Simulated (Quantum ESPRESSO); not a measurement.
# CeH3: parallel and opposed starts

Does CeH3 prefer parallel or opposed moments, or none?

Calculated with Quantum ESPRESSO 7.5; PBE with U = 6 eV on Ce f (atomic projectors); plane waves with SSSP 1.3 efficiency PBE potentials, no spin-orbit coupling.

### 1. The structure

It takes space group Fm-3m (No. 225, cubic). Conventional cell: a = 5.446 Å, b = 5.446 Å, c = 5.446 Å, α = 90.00°, β = 90.00°, γ = 90.00°. Nearest to Ce lie 14 H at 2.36 to 2.72 Å. H has 8 H at 2.36 Å and 6 Ce at 2.72 Å nearest. Nearest to H lie 4 H at 2.36 Å and 4 Ce at 2.36 Å. Farther neighbours are not listed.

Coordinates:

```cif
data_structure
_symmetry_space_group_name_H-M 'Fm-3m'
_symmetry_Int_Tables_number 225
_cell_length_a 5.4462
_cell_length_b 5.4462
_cell_length_c 5.4462
_cell_angle_alpha 90.000
_cell_angle_beta 90.000
_cell_angle_gamma 90.000
_cell_volume 161.54
loop_
_atom_site_label
_atom_site_type_symbol
_atom_site_symmetry_multiplicity
_atom_site_Wyckoff_symbol
_atom_site_fract_x
_atom_site_fract_y
_atom_site_fract_z
_atom_site_occupancy
Ce1 Ce 4 a 0.00000 0.00000 0.00000 1
H1 H 4 b 0.50000 0.00000 0.00000 1
H2 H 8 c 0.25000 0.25000 0.75000 1
```

The cell comes from Materials Project 2023-11-01, a database of computed structures, and need not be the stable phase.

### 2. Start 1: ferro +

The signs are those of the starting moments on the seeded atoms, the atoms that are given a moment.

Contents of pw.in:

```
&CONTROL
  calculation = 'scf'
  prefix = 'pwscf'
  outdir = './tmp'
  pseudo_dir = './pseudo'
  disk_io = 'nowf'
/
&SYSTEM
  ibrav = 0
  celldm(1) = 8
  nat = 4
  ntyp = 2
  ecutwfc = 60
  ecutrho = 480
  nbnd = 15
  occupations = 'smearing'
  smearing = 'fd'
  degauss = 0.00734986
  nspin = 2
  starting_magnetization(1) = 0.0833
  starting_magnetization(2) = 0
/
&ELECTRONS
  conv_thr = 8d-09
  electron_maxstep = 150
  mixing_beta = 0.3
/
ATOMIC_SPECIES
Ce    140.1160 Ce.paw.z_12.atompaw.wentzcovitch.v1.2.upf
H       1.0080 H.pbe-rrkjus_psl.1.0.0.UPF
CELL_PARAMETERS alat
   0.0000000000000    0.6432360213872    0.6432360213872
   0.6432360213872    0.0000000000000    0.6432360213872
   0.6432360213872    0.6432360213872    0.0000000000000
ATOMIC_POSITIONS crystal
Ce      0.0000000000    0.0000000000    0.0000000000
H       0.5000000000    0.5000000000    0.5000000000
H       0.7500000000    0.7500000000    0.7500000000
H       0.2500000000    0.2500000000    0.2500000000
K_POINTS automatic
8 8 8 0 0 0
HUBBARD {atomic}
U Ce-4f 6.0000
```

Started as:

```console
$ OMP_NUM_THREADS=1 mpirun -n 2 pw.x -nk 2 -in pw.in > pw.out
```

The program printed:

```text
Program PWSCF v.7.5 starts

     file Ce.paw.z_12.atompaw.wentzcovitch.v1.2.upf: wavefunction(s)  6S 0P 5D 0D 4F 0F renormalized
     Message from routine setup:
     using ibrav=0 with symmetry is DISCOURAGED, use correct ibrav instead

     K-points division:     npool     =       2
     Subspace diagonalization in iterative solution of the eigenvalue problem:

     G-vector sticks info
     --------------------
     sticks:   dense  smooth     PW     G-vecs:    dense   smooth      PW
     Sum        1759     871    253                48359    16961    2741

     Using Slab Decomposition

     bravais-lattice index     =            0
     lattice parameter (alat)  =       8.0000  a.u.
     unit-cell volume          =     272.5279 (a.u.)^3
     number of atoms/cell      =            4
     number of atomic types    =            2
     number of electrons       =        15.00
     number of Kohn-Sham states=           15
     kinetic-energy cutoff     =      60.0000  Ry
     charge density cutoff     =     480.0000  Ry
     scf convergence threshold =      8.0E-09
     mixing beta               =       0.3000
     number of iterations used =            8  plain     mixing
     Exchange-correlation= PBE
                           (   1   4   3   4   0   0   0)
     Hubbard projectors: atomic
     Hubbard parameters of DFT+U (Dudarev formulation) in eV:
     U(Ce-4f) =  6.0000

     Internal variables: lda_plus_u =T, lda_plus_u_kind = 0

     Internal variables: orbital_resolved =F, hub_pot_fix =F, apply_U = F

     celldm(1)=   8.000000  celldm(2)=   0.000000  celldm(3)=   0.000000
     celldm(4)=   0.000000  celldm(5)=   0.000000  celldm(6)=   0.000000

     crystal axes: (cart. coord. in units of alat)
               a(1) = (   0.000000   0.643236   0.643236 )
               a(2) = (   0.643236   0.000000   0.643236 )
               a(3) = (   0.643236   0.643236   0.000000 )

     reciprocal axes: (cart. coord. in units 2 pi/alat)
               b(1) = ( -0.777320  0.777320  0.777320 )
               b(2) = (  0.777320 -0.777320  0.777320 )
               b(3) = (  0.777320  0.777320 -0.777320 )

     PseudoPot. # 1 for Ce read from file:
     Ce.paw.z_12.atompaw.wentzcovitch.v1.2.upf
     Pseudo is Projector augmented-wave + core cor, Zval = 12.0
     Generated using ATOMPAW code
     Shape of augmentation charge: BESSEL
     Using radial grid of 1102 points,  8 beta functions with:
                l(1) =   0
                l(2) =   0
                l(3) =   1
                l(4) =   1
                l(5) =   2
                l(6) =   2
                l(7) =   3
                l(8) =   3
     Q(r) pseudized with 0 coefficients

     PseudoPot. # 2 for H  read from file:
     H.pbe-rrkjus_psl.1.0.0.UPF
     Pseudo is Ultrasoft, Zval =  1.0
     Generated using "atomic" code by A. Dal Corso  v.5.1
     Using radial grid of  929 points,  2 beta functions with:
                l(1) =   0
                l(2) =   0
     Q(r) pseudized with 0 coefficients

     atomic species   valence    mass     pseudopotential
     Ce               12.00   140.11600     Ce( 1.00)
     H                 1.00     1.00800     H ( 1.00)

     Starting magnetic structure
     atomic species   magnetization
     Ce              0.083
     H               0.000

     48 Sym. Ops., with inversion, found

   Cartesian axes

     site n.     atom                  positions (alat units)
         1        Ce     tau(   1) = (   0.0000000   0.0000000   0.0000000  )
         2        H      tau(   2) = (   0.6432360   0.6432360   0.6432360  )
         3        H      tau(   3) = (   0.9648540   0.9648540   0.9648540  )
         4        H      tau(   4) = (   0.3216180   0.3216180   0.3216180  )

     number of k points=    29  Fermi-Dirac smearing, width (Ry)=  0.0073
                       cart. coord. in units 2pi/alat
        k(    1) = (   0.0000000   0.0000000   0.0000000), wk =   0.0019531
        k(    2) = (   0.0971650   0.0971650  -0.0971650), wk =   0.0156250
        k(    3) = (   0.1943299   0.1943299  -0.1943299), wk =   0.0156250
        k(    4) = (   0.2914949   0.2914949  -0.2914949), wk =   0.0156250
        k(    5) = (  -0.3886598  -0.3886598   0.3886598), wk =   0.0078125
        [... 24 further k-points ...]

     Dense  grid:    48359 G-vectors     FFT dimensions: (  54,  54,  54)

     Smooth grid:    16961 G-vectors     FFT dimensions: (  36,  36,  36)

     Generating pointlists ...
     new r_m :   0.2298 (alat units)  1.8383 (a.u.) for type    1
     new r_m :   0.2298 (alat units)  1.8383 (a.u.) for type    2

     Initial potential from superposition of free atoms

     starting charge      14.9930, renormalised to      15.0000

     STARTING HUBBARD OCCUPATIONS:

     =================== HUBBARD OCCUPATIONS ===================
     ------------------------ ATOM    1 ------------------------
     Tr[ns(  1)] (up, down, total) =   1.00000  0.00000  1.00000
     Atomic magnetic moment for atom   1 =   1.00000
     [... lines left out ...]
     Number of occupied Hubbard levels =    1.0000

     Atomic wfc used for Hubbard projectors are NOT orthogonalized

     Starting wfcs are   35 randomized atomic wfcs
     Checking if some PAW data can be deallocated...

     Self-consistent Calculation

     iteration #  1     ecut=    60.00 Ry     beta= 0.30
     Davidson diagonalization with overlap
     ethr =  1.00E-02,  avg # of iterations =  2.0

     =================== HUBBARD OCCUPATIONS ===================
     ------------------------ ATOM    1 ------------------------
     Tr[ns(  1)] (up, down, total) =   0.16777  0.08029  0.24806
     Atomic magnetic moment for atom   1 =   0.08748
     [... lines left out ...]
     Number of occupied Hubbard levels =    0.2481

     total energy              =    -485.36678813 Ry
     estimated scf accuracy    <       0.60858766 Ry

     total magnetization       =     0.39 Bohr mag/cell
     absolute magnetization    =     0.41 Bohr mag/cell

     iteration #  2     ecut=    60.00 Ry     beta= 0.30
     Davidson diagonalization with overlap
     ethr =  4.06E-03,  avg # of iterations =  1.5

     total energy              =    -485.44675356 Ry
     estimated scf accuracy    <       0.14704101 Ry

     total magnetization       =     1.02 Bohr mag/cell
     absolute magnetization    =     1.07 Bohr mag/cell

     iteration #  3     ecut=    60.00 Ry     beta= 0.30
     Davidson diagonalization with overlap
     ethr =  9.80E-04,  avg # of iterations =  2.6

     total energy              =    -485.47764746 Ry
     estimated scf accuracy    <       0.10370640 Ry

     total magnetization       =     0.95 Bohr mag/cell
     absolute magnetization    =     1.00 Bohr mag/cell

     [... further iterations left out ...]

     iteration # 27     ecut=    60.00 Ry     beta= 0.30
     Davidson diagonalization with overlap
     ethr =  1.27E-09,  avg # of iterations =  4.6

     negative rho (up, down):  0.000E+00 3.050E-03

     total energy              =    -485.45804271 Ry
     estimated scf accuracy    <       0.00000009 Ry

     total magnetization       =     0.94 Bohr mag/cell
     absolute magnetization    =     1.01 Bohr mag/cell

     iteration # 28     ecut=    60.00 Ry     beta= 0.30
     Davidson diagonalization with overlap
     ethr =  5.82E-10,  avg # of iterations =  3.1

     negative rho (up, down):  0.000E+00 3.044E-03

     total energy              =    -485.45804274 Ry
     estimated scf accuracy    <       0.00000002 Ry

     total magnetization       =     0.94 Bohr mag/cell
     absolute magnetization    =     1.01 Bohr mag/cell

     iteration # 29     ecut=    60.00 Ry     beta= 0.30
     Davidson diagonalization with overlap
     ethr =  1.58E-10,  avg # of iterations =  4.1

     negative rho (up, down):  0.000E+00 3.044E-03

     total energy              =    -485.45804276 Ry
     estimated scf accuracy    <       0.00000001 Ry

     total magnetization       =     0.94 Bohr mag/cell
     absolute magnetization    =     1.01 Bohr mag/cell

     iteration # 30     ecut=    60.00 Ry     beta= 0.30
     Davidson diagonalization with overlap
     ethr =  8.22E-11,  avg # of iterations =  3.0

     negative rho (up, down):  0.000E+00 3.045E-03

     Magnetic moment per site  (integrated on atomic sphere of radius R)
     atom   1 (R=0.230)  charge=  7.1554  magn=  0.7406
     atom   2 (R=0.230)  charge=  1.2370  magn= -0.0139
     atom   3 (R=0.230)  charge=  1.4602  magn=  0.0078
     atom   4 (R=0.230)  charge=  1.4602  magn=  0.0078

     End of self-consistent calculation

     =================== HUBBARD OCCUPATIONS ===================
     ------------------------ ATOM    1 ------------------------
     Tr[ns(  1)] (up, down, total) =   0.88438  0.10272  0.98710
     Atomic magnetic moment for atom   1 =   0.78166
     [... lines left out ...]
     Number of occupied Hubbard levels =    0.9871

     [... lines left out ...]
     the Fermi energy is    11.7520 ev

!    total energy              =    -485.45804277 Ry
     estimated scf accuracy    <          4.6E-09 Ry
     smearing contrib. (-TS)   =      -0.01641458 Ry
     internal energy E=F+TS    =    -485.44162818 Ry

     The total energy is F=E-TS. E is the sum of the following terms:
     one-electron contribution =      -2.48387861 Ry
     hartree contribution      =       9.74368027 Ry
     xc contribution           =     -15.83123827 Ry
     ewald contribution        =     -72.29154867 Ry
     Hubbard energy            =       0.19007918 Ry
     one-center paw contrib.   =    -404.76872208 Ry

     total magnetization       =     0.94 Bohr mag/cell
     absolute magnetization    =     1.01 Bohr mag/cell

     convergence has been achieved in  30 iterations

=------------------------------------------------------------------------------=
   JOB DONE.
=------------------------------------------------------------------------------=
```

Run time: 1.9 min. Hardware: 2 MPI ranks of Arm Neoverse V1, shared host; peak memory 0.63 GiB; 3.9 min of CPU time.

Spin moment in the atom's sphere by atom:

| atom | spin moment in the atom's sphere (μB) |
| --- | --- |
| Ce1 | 0.741 |
| H2 | -0.014 |
| H3 | 0.008 |
| H4 | 0.008 |

Read from the output:

* smearing term TS: 0.2233 eV
* magnetization: 0.937 μB
* absolute magnetization: 1.013 μB
* final state: ferromagnetic

[end of part 1 of 2]

[Logs and program files are shortened in this print: banners, set-up blocks, solver, clock and traceback lines can be left out without a mark of their own.]

[Logs are printed without paths, hosts, clocks, repeated set-up lines and the standing remarks that a program may print on its own settings, such as how far it seeks lower states.]

[Hosts, paths, dates, database ids (printed as entryN), source tags and the programs' standing remarks are cut or masked in the printed files.]

[Where a cell is said to come from a database of computed structures, the database is the Materials Project.]
